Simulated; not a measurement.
# LiF (Fm-3m): V_Li-H2, q = 0, part 2 of 2

One charge state (0) of a complex in LiF (Fm-3m), run in a cell of 54 host atoms with 1 Li taken out and 2 H put in.

Plane-wave PAW DFT, PBEsol; relaxation and single points of a defect supercell.

So far. Step 2 (Relaxation, PBEsol): Neighbours of the added atoms: H54: H55 1.03, F46 1.44, F28 2.19 Å; H55: H54 1.03, F32 1.26, F34 2.22 Å.

## (3) Single point

Level of this step: plane-wave PAW DFT, PBEsol; single point of a neutral defect supercell on the structure relaxed with PBEsol; PAW set soft_1.

Defect states can disperse in a cell of this size, so the energy is taken again at a 2×2×2 shifted mesh, on the relaxed structure. This run also reports how far each state near the gap is spread, and the spin density at the nuclei.

The sampling is now a 2×2×2 shifted mesh.

Input file q0_M1.point/input.yaml:

```yaml
crystal:
  checkpoint: "../q0_M1.relax.run"
  host: checkpoint
basis:
  ecutwfc: 420
  xc_grid: 2
hamiltonian:
  xc: pbesol
  pseudopotentials: { kind: paw, paw: { folder: soft_1 }, xc_functional: pbe }
kpoints:
  mp_grid: { grid: [2, 2, 2], shift: [0.5, 0.5, 0.5] }
magnetization:
  spin_polarized: true
  initial_magnetization: 1
  spin_locking: { lock_magnetization: hard }
scf:
  occupations: { method: fermi_dirac, width: 0.01 }
  max_iter: 100
output:
  forces: true
  eigenvalues: true
  charged_corrections:
    epsilon: 2.09
    static_epsilon: 9.46
    defect_position: [0.666667, 0.666667, 0.333333]
  eigenstates: { localisation: true }
  populations: true
  efg: {}
checkpoint:
  read: "../q0_M1.relax.run"
  write: "../q0_M1.point.run"
  compress: false
  write_wavefunctions: false
  write_every: 100000
```

The run is started by

```sh
dft run input.yaml --threads 4 --pin off --max-ram 7536MiB --backend cpu --events-out ev --progress --plain --runs-dir out
```

Numbers of over 12 decimals in the logs are rounded to 6 here.

Output:

```text
[...]
crystal.checkpoint: the structure is that of <dir>, a `relax` run, at its step 13: its result, under pbesol at a charge of 0 e; 55 atoms read, 0 with a starting moment; crystal.structure_sha256 for this input is
[...]
Crystal: 55 atoms, lattice volume = 434.138 Å³
Basis set: ecut = 420 eV, 8441 PW (Γ), exchange–correlation on 120×120×120 points (8 copies of the dense FFT grid, shifted against one another)
Bands: 190, of which v1, the nominal top of the filled ones, is band 135 counted from 1 (134 counted from 0)
Symmetry: 1 space group operations
[...]
k-points: 4 of 8 (time reversal used)
[...]
Stability of the state it starts from, as read at its close in the collinear treatment: not read negative (Ritz values of 1 − χ₀K, real part plus size of imaginary part, from 0.94 to 1.2, by its mixing steps under no symmetry); [...]
Starting moments: Σ|m| = 1 μB on 55 of 55 sites; this step starts from the density that it was given
[...]
iter 1 solved again at ethr=9.13e-7 eV; its pass at ethr=3.10e-3 eV (dr2=2.45e-3 eV) is discarded
[...]
SCF iter   6: F=-26999.532853 eV  HF=-26999.532853 eV  |F-HF|=1.70e-9  |Δ(HF+E_count)|=   7.25e-8  Δρ=1.55e-6 (↑1.32e-6 ↓1.55e-6)  dr2=2.22e-8  dr2_m=7.31e-10  M=1.000 μB ∫|m|=1.053 μB  ethr=3.72e-11  ⟨swp⟩=1.9  Hψ=4116  notcnv=0
SCF 1 converged in 6 iterations: F = -26999.532853 eV  dr2 = 2.22e-8
[...]
SCF converged after 6 iterations
[...]
Magnetization: 1.0000 μB (135.0000 up, 134.0000 down)
Absolute magnetization: 1.0534 μB (∫|ρ↑−ρ↓|, with the PAW one-centre terms)
[...]
Per-site moments (μB) at R_I (Å): [(0.000662179, 0.777550), (0.000923672, 0.812539), (-3.570816977247687e-6, 0.825721), [... 52 left out ...]
Free energy (F): -26999.532853 eV
[...]
Internal energy: -26999.532853 eV  (E = F + TS)
E sigma→0 (E₀):  -26999.532853 eV
Fermi energy:    4.285303 (↑ 6.952241, ↓ 3.028115) eV
[...]
--- Forces (eV/Å), atoms counted from 1 ---
  atom   1  Li     0.00101600     0.00117932     0.00208039
  atom   2  F      0.00179337    -0.00172091     0.00019863
  [... 10 atoms left out ...]
  atom  13  Li     0.00476970     0.00031484    -0.00426622
  [... 14 atoms left out ...]
  atom  28  F      0.00557119     0.00568957     0.00434980
  [... 3 atoms left out ...]
  atom  32  F      0.00003775    -0.05513938    -0.00069941
  [... 1 atom left out ...]
  atom  34  F     -0.00426825    -0.00720387    -0.00582508
  [... 4 atoms left out ...]
  atom  39  Li    -0.00103632     0.00079110    -0.00054393
  [... 4 atoms left out ...]
  atom  44  F      0.00391312     0.00623352     0.00415926
  [... 1 atom left out ...]
  atom  46  F     -0.00247715     0.03627275    -0.00225743
  [... 3 atoms left out ...]
  atom  50  F     -0.00440583    -0.00634003    -0.00429779
  [... 3 atoms left out ...]
  atom  54  H      0.00598855    -0.03409002     0.00589750
  atom  55  H     -0.00643820     0.04893852    -0.00538030
  max |Σ_I F_I| component: 1.37e-5 eV/Å
--- PAW observables at the nuclei: V_zz in 10²¹ V/m², potentials from the cell's mean, atoms counted from 1 ---
  [... 24 lines on atoms farther from the defect left out ...]
  atom  13  Li V_zz =    -0.026265   η = 0.1083   by run symmetry: allowed
            electrostatic potential = -166.641007 V   contact ρ = 92.995528 e/Å³   contact ρ_s (e/Å³): all electrons -0.001001, valence -0.001008
  [... 28 lines on atoms farther from the defect left out ...]
  atom  28  F  V_zz =    -0.720174   η = 0.5241   by run symmetry: allowed
[...]
atom  32  F  V_zz =   +11.265226   η = 0.0002   by run symmetry: allowed
[...]
atom  34  F  V_zz =    -0.724303   η = 0.5188   by run symmetry: allowed
[...]
atom  39  Li V_zz =    -0.026626   η = 0.1070   by run symmetry: allowed
[...]
atom  44  F  V_zz =    -0.721003   η = 0.5233   by run symmetry: allowed
[...]
atom  46  F  V_zz =    +7.347939   η = 0.0001   by run symmetry: allowed
[...]
atom  50  F  V_zz =    -0.725067   η = 0.5177   by run symmetry: allowed
[...]
atom  54  H  V_zz =    +0.691205   η = 0.0004   by run symmetry: allowed
[...]
atom  55  H  V_zz =    +0.816321   η = 0.0003   by run symmetry: allowed
[...]
--- Band table (eV; the first three rows and the last of 8) ---
[...]
[... further k-points left out ...]
--- Löwdin populations: 55 sites ---
  site symbol       q [e]    m [muB]
     0     Li      2.2222     0.0006
     1      F      7.7195     0.0009
  [... 10 atoms left out ...]
    12     Li      2.2226     0.0001
  [... 14 atoms left out ...]
    27      F      7.7110     0.0327
  [... 3 atoms left out ...]
    31      F      7.5310     0.1391
  [... 1 atom left out ...]
    33      F      7.7111     0.0325
  [... 4 atoms left out ...]
    38     Li      2.2226     0.0001
  [... 4 atoms left out ...]
    43      F      7.7110     0.0326
  [... 1 atom left out ...]
    45      F      7.5874     0.1270
  [... 3 atoms left out ...]
    49      F      7.7111     0.0325
  [... 3 atoms left out ...]
    53      H      0.8224     0.3405
    54      H      0.7574     0.2262
  spilling = 0.005898 (of n_electrons = 269.000000)
```

The job ended after 62 s (4 threads of Arm Neoverse V1, shared host; peak memory 1.9 GiB).

Under PBEsol at a 2×2×2 shifted mesh the largest force component on this structure is 0.06 eV/Å.

States next to the filling edge at the first k-point, on the run's own zero (eigenstates.tsv). The participation number counts the atoms that a state is spread over, of 55; bands count from 0.

```tsv
spin	band	energy (eV)	occupation	participation	largest share on	share
down	128	0.812	1.00	10.4	F22	0.19
down	129	0.843	1.00	20.2	F40	0.09
down	130	0.871	1.00	13.5	F22	0.11
down	131	0.946	1.00	22.9	F22	0.08
down	132	0.958	1.00	9.9	F44	0.14
down	133	0.996	1.00	14.8	F18	0.11
down	134	5.050	0.00	5.3	H54	0.30
down	135	10.421	0.00	51.4	F6	0.03
down	136	11.240	0.00	41.4	F32	0.06
down	137	11.507	0.00	50.8	F32	0.03
down	138	11.718	0.00	44.2	F20	0.05
up	129	0.832	1.00	20.0	F40	0.09
up	130	0.848	1.00	13.9	F22	0.12
up	131	0.910	1.00	10.4	F12	0.14
up	132	0.926	1.00	24.1	F38	0.08
up	133	0.962	1.00	16.9	F18	0.11
up	134	3.461	1.00	6.1	H54	0.27
up	135	10.383	0.00	51.9	F6	0.03
up	136	11.120	0.00	33.1	F32	0.07
up	137	11.460	0.00	51.8	F26	0.03
up	138	11.709	0.00	45.8	F20	0.04
up	139	11.781	0.00	43.6	F14	0.03
```

Under PBEsol at the first k-point of a 2×2×2 shifted mesh, the highest filled state is spin up, spread over 6 of 55 atoms, and the lowest empty one, 1.59 eV above it, is spin down, spread over 5 of 55 atoms.

Löwdin populations of the atoms near the centre, and their excess over far atoms of the same element, which can also hold differences between inequivalent host sites (the log counts sites from 0):

```tsv
atom	distance from the centre (Å)	electrons	excess
H54	0.45	0.822	-
H55	0.58	0.757	-
F32	1.84	7.531	-0.189
F46	1.89	7.587	-0.132
F50	2.12	7.711	-0.009
F34	2.14	7.711	-0.009
F44	2.15	7.711	-0.009
F28	2.17	7.711	-0.009
```

The largest moments in the atoms' spheres: H54 0.14, F46 0.11, F32 0.10, H55 0.10, F28 0.03, F44 0.03 μB.

Isotropic hyperfine couplings from the contact spin densities (Fermi contact term with core polarisation, no dipolar part), the largest:

```tsv
atom	isotope	distance from the centre (Å)	contact spin density (e/Å³)	A (MHz)
H54	1H	0.45	1.17	772.5
F32	19F	1.84	1.15	719.7
F46	19F	1.89	1.07	667.8
H55	1H	0.58	0.739	489.4
F28	19F	2.17	0.226	141.0
F44	19F	2.15	0.226	140.9
F34	19F	2.14	0.225	140.3
F50	19F	2.12	0.225	140.1
F24	19F	4.43	0.00659	4.1
F10	19F	4.41	0.00659	4.1
```

## (4) One more run at this charge

A result that moves with a numerical setting isn't converged in it, so settings are changed against the first run's last step.

Input file q0_M1.try0/input.yaml:

```yaml
crystal:
  lattice:
    - [0.0, 6.00988155, 6.00988155]
    - [6.00988155, 0.0, 6.00988155]
    - [6.00988155, 6.00988155, 0.0]
  atoms:
    - { symbol: Li, position: [-0.00093511, 0.00128912, -0.00157367] }
    - { symbol: F, position: [0.17018403, 0.15948731, 0.16757657] }
[... 10 atom lines left out ...]
    - { symbol: Li, position: [-0.00567235, 0.66581153, 0.0034174] }
[... 1 atom line left out ...]
    - { symbol: Li, position: [-0.00372725, 0.6728586, 0.32688653] }
[... 12 atom lines left out ...]
    - { symbol: F, position: [0.48497868, 0.48761364, 0.51196339] }
[... 3 atom lines left out ...]
    - { symbol: F, position: [0.51185467, 0.81796092, 0.18193265] }
[... 1 atom line left out ...]
    - { symbol: F, position: [0.48525143, 0.84454038, 0.51223971] }
[... 4 atom lines left out ...]
    - { symbol: Li, position: [0.66387029, -0.00386807, 0.33396248] }
[... 4 atom lines left out ...]
    - { symbol: F, position: [0.84190995, 0.4876502, 0.15503336] }
[... 1 atom line left out ...]
    - { symbol: F, position: [0.82196882, 0.50766427, 0.49205129] }
[... 3 atom lines left out ...]
    - { symbol: F, position: [0.84218352, 0.84452563, 0.15530066] }
[... 1 atom line left out ...]
    - { symbol: Li, position: [0.65678361, 0.67288405, 0.66633977] }
[... 1 atom line left out ...]
    - { symbol: H, position: [0.7022763, 0.62698787, 0.37236882] }
    - { symbol: H, position: [0.61642863, 0.71348481, 0.28657829] }
  host:
    repeats: [3, 3, 3]
    atoms:
      - { symbol: Li, position: [0.0, 0.0, 0.0] }
      - { symbol: F, position: [0.5, 0.5, 0.5] }
basis:
  ecutwfc: "800 eV"
  xc_grid: 2
hamiltonian:
  xc: pbesol
  pseudopotentials: { kind: paw, paw: { folder: soft_1 }, xc_functional: pbe }
kpoints:
  mp_grid: { grid: [1, 1, 1], shift: [0.25, 0.25, 0.25] }
magnetization:
  spin_polarized: true
  initial_magnetization: 1
  spin_locking: { lock_magnetization: hard }
scf:
  occupations: { method: fixed }
  max_iter: 100
output:
  forces: true
  eigenvalues: true
  charged_corrections:
    epsilon: 2.09
    static_epsilon: 9.46
    defect_position: [0.666667, 0.666667, 0.333333]
```

Output:

```text
[...]
Crystal: 55 atoms, lattice volume = 434.138 Å³
Basis set: ecut = 800 eV, 22227 PW (Γ), exchange–correlation on 160×160×160 points (8 copies of the dense FFT grid, shifted against one another)
Bands: 190, of which v1, the nominal top of the filled ones, is band 135 counted from 1 (134 counted from 0)
Symmetry: 1 space group operations
[...]
k-points: 1
[...]
Starting moments: Σ|m| = 1 μB on 55 of 55 sites
[...]
SCF iter   1: F=—  HF=-26997.857563 eV  |F-HF|=—  |Δ(HF+E_count)|=         —  Δρ=3.59e-2 (↑3.02e-2 ↓3.59e-2)  dr2=1.17e1  dr2_m=3.63e-1  M=1.000 μB ∫|m|=1.028 μB  β_m=0.30  ethr=3.10e-3  ⟨swp⟩=5.0  Hψ=1232  notcnv=0  defer=106
[...]
SCF iter  11: F=-26999.370172 eV  HF=-26999.370172 eV  |F-HF|=2.00e-9  |Δ(HF+E_count)|=   2.81e-8  Δρ=5.32e-7 (↑5.32e-7 ↓4.90e-7)  dr2=2.48e-9  dr2_m=7.36e-11  M=1.000 μB ∫|m|=1.049 μB  ethr=3.72e-11  ⟨swp⟩=3.5  Hψ=873  notcnv=0
SCF 1 converged in 11 iterations: F = -26999.370172 eV  dr2 = 2.48e-9
[...]
SCF converged after 11 iterations
[...]
Magnetization: 1.0000 μB (135.0000 up, 134.0000 down)
Absolute magnetization: 1.0495 μB (∫|ρ↑−ρ↓|, with the PAW one-centre terms)
[...]
Per-site moments (μB) at R_I (Å): [(0.000762857, 0.777550), (0.000114145, 0.812539), (2.944762293491007e-6, 0.825721), [... 52 left out ...]
Free energy (F): -26999.370172 eV
[...]
Internal energy: -26999.370172 eV  (E = F + TS)
E sigma→0 (E₀):  -26999.370172 eV
Fermi energy:    3.450080 (↑ 3.450080, ↓ 1.011473) eV
[...]
--- Forces (eV/Å), atoms counted from 1 ---
  atom   1  Li    -0.00029189    -0.00069775     0.00008977
  atom   2  F     -0.00005467     0.00016255    -0.00010035
  [... 10 atoms left out ...]
  atom  13  Li     0.00199202     0.00033299    -0.00153550
  [... 14 atoms left out ...]
  atom  28  F      0.00019450    -0.00213538    -0.00045603
  [... 3 atoms left out ...]
  atom  32  F     -0.00003863     0.00187093    -0.00079970
  [... 1 atom left out ...]
  atom  34  F      0.00046539     0.00023549    -0.00042326
  [... 4 atoms left out ...]
  atom  39  Li    -0.00188275     0.00040039    -0.00139158
  [... 4 atoms left out ...]
  atom  44  F     -0.00088728    -0.00157605    -0.00119858
  [... 1 atom left out ...]
  atom  46  F     -0.00032561    -0.00452694    -0.00010861
  [... 3 atoms left out ...]
  atom  50  F      0.00097550     0.00108492     0.00042945
  [... 3 atoms left out ...]
  atom  54  H     -0.00004753     0.00664412    -0.00013349
  atom  55  H     -0.00044261    -0.00330247     0.00061597
  max |Σ_I F_I| component: 1.73e-6 eV/Å
--- Band table (eV) ---
[...]
```

Elapsed: 37 s, on 4 threads; peak memory 2.4 GiB; 2.4 min of CPU time.

The change under test: basis.ecutwfc = "800 eV" (was 420). Keys that steer the run, such as step limits, occupations and the start, can differ too, as the input shows.

The energy moves by -0.131 eV against the sound run on this structure.

From the caveats of place-levels on the PBEsol run of this state at a 2×2×2 shifted mesh, each cut to its opening words:

- charge 0 (1 μB): its alignment with the host at atomic sites is doubtful: the cell is too small to show whether the defect's potential has decayed: take a larger one

## (5) Results

```
charge                                                                 : 0
total moment                                                           : 1.00 μB, locked in the input
energy gained in the first finished relaxation of this state as set up : 2.57 eV, from the start as set up
largest displacement from the places given at the start                : 1.10 Å
atoms nearest to the centre                                            : H 0.45, H 0.58, F 1.84, F 1.89, F 2.12, F 2.14, F 2.15, F 2.17 Å
highest filled state at the first k-point                              : spin up, spread over 6 of 55 atoms
lowest empty state at the first k-point                                : 1.59 eV above it, spin down, spread over 5 of 55 atoms
largest contact hyperfine coupling                                     : 772 MHz (1H, H54)
```

In words: At charge 0 the cell relaxes by 2.57 eV from its start (a figure that depends in part on that start) in its first finished relaxation; after the last one (PBEsol) atoms stand up to 1.10 Å from the places given at the start; at the first k-point the highest filled state is spread over 6 of 55 atoms and the lowest empty one lies 1.59 eV above it. place-levels (PBEsol) holds charge 0 at 1 μB, and puts (+1/0) at 5.71 eV above the valence top, with a gap of 9.06 eV. The energy fell by 2.565 eV from the randomly displaced start; against the sites as typed, H54 ends farthest off, by 1.10 Å, once the mean shift is taken out. Limits: the images are only 8.5 Å apart; PBEsol makes the gap too small and tends to spread out bound carriers.

[Logs are printed without paths, hosts, clocks, repeated set-up lines and the standing remarks that a program may print on its own settings, such as how far it seeks lower states.]

[Hosts, paths, dates, database ids (printed as entryN), source tags and the programs' standing remarks are cut or masked in the printed files.]

[A defect's name tells the site on which it was built; relaxed atoms can leave that site.]

[For some hosts the program warned that the k-mesh of the response run may be too coarse for force constants and the static dielectric constant; such warnings are not shown here.]
